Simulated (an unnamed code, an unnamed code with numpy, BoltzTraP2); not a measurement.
# RbHoSe2: band edges, effective masses and transport, part 2 of 2

Wanted: the gap, valleys, effective masses and constant-relaxation-time transport of RbHoSe2.

unnamed code; DFT PBEsol+U, scalar-relativistic, plane waves, PAW.

So far, gap on the ground-state mesh (eV): step 2 (a first look on a coarse mesh) 1.55; step 3 (relaxing the structure) 1.61; step 5 (bands over the whole zone) 1.61; step 6 (effective masses) 1.61. Also hole density-of-states mass at 300 K (m_e): step 7 (Boltzmann transport at constant relaxation time) 0.757.

In doubt: a part-filled 4f shell, where there is one, can sit in one of many states (steps 2, 3, 4, 5, 6), so energies may not be the lowest and differences between runs may mislead.

## Step 8: The same bands in BoltzTraP2

A public code on the same bands checks the own sums.

This step: DFT PBEsol+U, scalar-relativistic, plane waves, PAW; rigid bands, constant relaxation time (BoltzTraP2 26.3.1).

The run is started by

```bash
$ btp2 -vv -n 2 interpolate -m 5 -e -0.1 -E 0.1 boltztrap.boltztrap
$ btp2 -vv -n 2 integrate interpolation.bt2 250:800:250
```

Run time: 8.5 s. Hardware: 2 threads of AMD EPYC 9R45, shared host; peak memory 3.8 GiB.

Resolved: 1.6 or more steps of the interpolation mesh to the thermal or Fermi wavevector, and some 400 points in the thermal shell; interpolated between the rows of .condtens and .halltens to the stated doping; y agrees with x. Transport, by row:

| T (K) | doping (cm^-3, + holes) | mu - E_VBM (eV) | S x (uV/K) | S z (uV/K) | sigma/tau x (1/(Ω m s)) | sigma/tau z (1/(Ω m s)) | kappa_e/tau x (W/(m K s)) | kappa_e/tau z (W/(m K s)) | R_H xyz, B along z (cm³/C) | resolved by the mesh |
| --- | --- | --- | --- | --- | --- | --- | --- | --- | --- | --- |
| 250 | -1.00e21 | 1.578 | -291 | -315.5 | 6.19e17 | 6.12e16 | 2.32e12 | 5.37e11 | -0.00693 | yes |
| 250 | -3.00e20 | 1.55 | -393.6 | -406.5 | 1.87e17 | 1.92e16 | 6.91e11 | 1.63e11 | -0.02 | yes |
| 250 | -1.00e20 | 1.526 | -487.9 | -497.6 | 6.26e16 | 6.51e15 | 2.29e11 | 5.44e10 | -0.0575 | yes |
| 250 | -3.00e19 | 1.5 | -591.5 | -600.1 | 1.88e16 | 1.96e15 | 6.87e10 | 1.63e10 | -0.189 | yes |
| 250 | -1.00e19 | 1.476 | -686.2 | -694.3 | 6.27e15 | 6.55e14 | 2.29e10 | 5.41e9 | -0.563 | yes |
| 250 | -1.00e18 | 1.427 | -884.4 | -891.4 | 6.27e14 | 6.55e13 | 2.26e9 | 5.27e8 | -5.52 | yes |
| 250 | 1.00e18 | 0.0528 | 442.4 | 414.5 | 6.49e16 | 1.02e16 | 3.23e11 | 4.00e10 | 9.53 | yes |
| 250 | 1.00e19 | -0.0017 | 248.7 | 223.7 | 6.45e17 | 9.73e16 | 3.43e12 | 3.86e11 | 0.944 | yes |
| 250 | 3.00e19 | -0.0351 | 171.8 | 141 | 1.86e18 | 2.65e17 | 1.06e13 | 1.09e12 | 0.307 | yes |
| 250 | 1.00e20 | -0.0881 | 104.9 | 64.4 | 6.01e18 | 6.59e17 | 3.40e13 | 3.13e12 | 0.0861 | yes |
| 250 | 3.00e20 | -0.162 | 65.2 | 35 | 1.68e19 | 1.11e18 | 9.10e13 | 6.56e12 | 0.0272 | yes |
| 250 | 1.00e21 | -0.2899 | 25.7 | 69.3 | 4.23e19 | 1.95e18 | 2.44e14 | 1.97e13 | 0.00852 | yes |
| 500 | -1.00e21 | 1.518 | -338 | -422.5 | 5.84e17 | 9.96e16 | 3.73e12 | 1.05e12 | -0.0612 | yes |
| 500 | -3.00e20 | 1.464 | -442 | -525.8 | 1.76e17 | 2.94e16 | 1.11e12 | 3.15e11 | -0.195 | yes |
| 500 | -1.00e20 | 1.416 | -536.8 | -620.2 | 5.86e16 | 9.77e15 | 3.67e11 | 1.05e11 | -0.578 | yes |
| 500 | -3.00e19 | 1.364 | -640.5 | -723.8 | 1.76e16 | 2.92e15 | 1.10e11 | 3.13e10 | -1.92 | yes |
| 500 | -1.00e19 | 1.317 | -735.1 | -818.2 | 5.87e15 | 9.74e14 | 3.62e10 | 1.03e10 | -5.74 | yes |
| 500 | -1.00e18 | 1.218 | -932.7 | -1015 | 5.86e14 | 9.71e13 | 3.45e9 | 9.70e8 | -57.1 | yes |
| 500 | 1.00e18 | 0.161 | 557.1 | 509.6 | 5.88e16 | 6.80e15 | 5.97e11 | 5.67e10 | 8.97 | yes |
| 500 | 1.00e19 | 0.0593 | 361.5 | 313.9 | 5.84e17 | 6.60e16 | 5.96e12 | 5.69e11 | 0.893 | yes |
| 500 | 3.00e19 | 0.0065 | 272.5 | 224.8 | 1.73e18 | 1.86e17 | 1.77e13 | 1.70e12 | 0.295 | yes |
| 500 | 1.00e20 | -0.0618 | 184.6 | 140.1 | 5.56e18 | 5.10e17 | 5.67e13 | 5.70e12 | 0.0863 | yes |
| 500 | 3.00e20 | -0.145 | 117.3 | 99.5 | 1.54e19 | 1.06e18 | 1.56e14 | 1.74e13 | 0.0283 | yes |
| 500 | 1.00e21 | -0.2779 | 59.6 | 152.1 | 3.96e19 | 2.94e18 | 4.35e14 | 5.56e13 | 0.00874 | yes |
| 750 | -1.00e21 | 1.452 | -371.5 | -449.7 | 5.90e17 | 1.49e17 | 7.93e12 | 2.28e12 | -0.129 | yes |
| 750 | -3.00e20 | 1.372 | -475.4 | -554.2 | 1.77e17 | 4.39e16 | 2.34e12 | 6.73e11 | -0.418 | yes |
| 750 | -1.00e20 | 1.3 | -570 | -649 | 5.91e16 | 1.46e16 | 7.75e11 | 2.23e11 | -1.25 | yes |
| 750 | -3.00e19 | 1.222 | -673.7 | -752.7 | 1.77e16 | 4.36e15 | 2.31e11 | 6.66e10 | -4.14 | yes |
| 750 | -1.00e19 | 1.151 | -768.2 | -847.2 | 5.91e15 | 1.45e15 | 7.61e10 | 2.20e10 | -12.4 | yes |
| 750 | -1.00e18 | 1.002 | -962.5 | -1043 | 5.90e14 | 1.45e14 | 9.74e9 | 2.38e9 | -123 | yes |
| 750 | 1.00e18 | 0.2944 | 624.3 | 607.5 | 5.21e16 | 5.06e15 | 7.32e11 | 1.16e11 | 8.98 | yes |
| 750 | 1.00e19 | 0.144 | 427.1 | 411.9 | 5.19e17 | 4.98e16 | 7.31e12 | 1.16e12 | 0.897 | yes |
| 750 | 3.00e19 | 0.0696 | 335.1 | 323.2 | 1.54e18 | 1.45e17 | 2.17e13 | 3.50e12 | 0.298 | yes |
| 750 | 1.00e20 | -0.0191 | 239.2 | 239.8 | 4.98e18 | 4.38e17 | 7.05e13 | 1.16e13 | 0.0888 | yes |
| 750 | 3.00e20 | -0.116 | 161 | 197.7 | 1.38e19 | 1.11e18 | 1.99e14 | 3.35e13 | 0.0295 | yes |
| 750 | 1.00e21 | -0.2575 | 93.2 | 193.1 | 3.66e19 | 3.77e18 | 5.86e14 | 8.36e13 | 0.00906 | yes |

## Step 9: Summary of results

```json
{
 "gap": "1.606 eV, indirect",
 "valence-band maximum": "Γ",
 "conduction-band minimum": "L",
 "electron masses (mₑ)": "13.7, 39, 43.3",
 "electron valleys": "3",
 "hole masses along [100], from the top branch down (mₑ)": "0.639, 0.166",
 "hole masses along [001], from the top branch down (mₑ)": "2.04, 2.04",
 "Seebeck coefficient at 300 K, n-type 1e19 cm⁻³ (x, y, z)": "-702, -702, -746 µV/K",
 "Seebeck coefficient at 300 K, p-type 1e19 cm⁻³ (x, y, z)": "278, 278, 245 µV/K"
}
```

What this shows: RbHoSe2 has an indirect gap of 1.61 eV at this level, from Γ to L, with conductivity masses of 25 mₑ (from the curvature) for electrons and 0.61 mₑ (thermal average) for holes. The thermal electron mass at 300 K is 65 mₑ, far from the curvature value, so the band is not a simple parabola over kT or further valleys take part. The conduction valley is strongly anisotropic: its heaviest mass is 3.2 times its lightest. A second conduction valley lies only 0.066 eV higher, within a few kT at 300 K, so it holds a share of the electrons that grows with its mass, and the mass of the lowest valley alone does not describe them. At 1e20 cm⁻³ and 300 K the power factor over τ is larger for holes, by a factor of 5.6; equal relaxation times are assumed, which favours heavy bands. At low doping and high temperature, carriers excited across this gap cut the Seebeck coefficient and raise the Lorenz number. Between 1e17 and 1e18 cm⁻³ the Seebeck coefficient of holes falls by 198 µV/K, the (k/e) ln 10 = 198 µV/K a decade of a non-degenerate gas. At 300 K and 1e18 cm⁻³ the electrons give a Lorenz number of 1.41e-8 V²/K², against 1.86e-8 for one parabolic band: bands that are flat along one direction or narrow against kT pull it down (1.49e-8 in two dimensions). Semilocal functionals usually give gaps that are too small, and light masses that are too light along with them. Spin–orbit coupling is left out, which can shift and split bands of the heavier elements. The magnetic state is the one reached from the typed moments and may not be the lowest. The strained cells run in the unnamed code gave a negative elastic constant or turned metallic, so no strain derivatives are taken from them. The cell carries a net moment that comes from the starting order; the ground state may order otherwise, with other bands. With a net moment the two band edges can belong to opposite spins, so this gap need not be an optical one.

[Launcher and loader lines and one remark on files are left out of these logs.]

[Logs are printed without paths, hosts, clocks, repeated set-up lines and the standing remarks that a program may print on its own settings, such as how far it seeks lower states.]

[Hosts, paths, dates, database ids (printed as entryN), source tags and the programs' standing remarks are cut or masked in the printed files.]
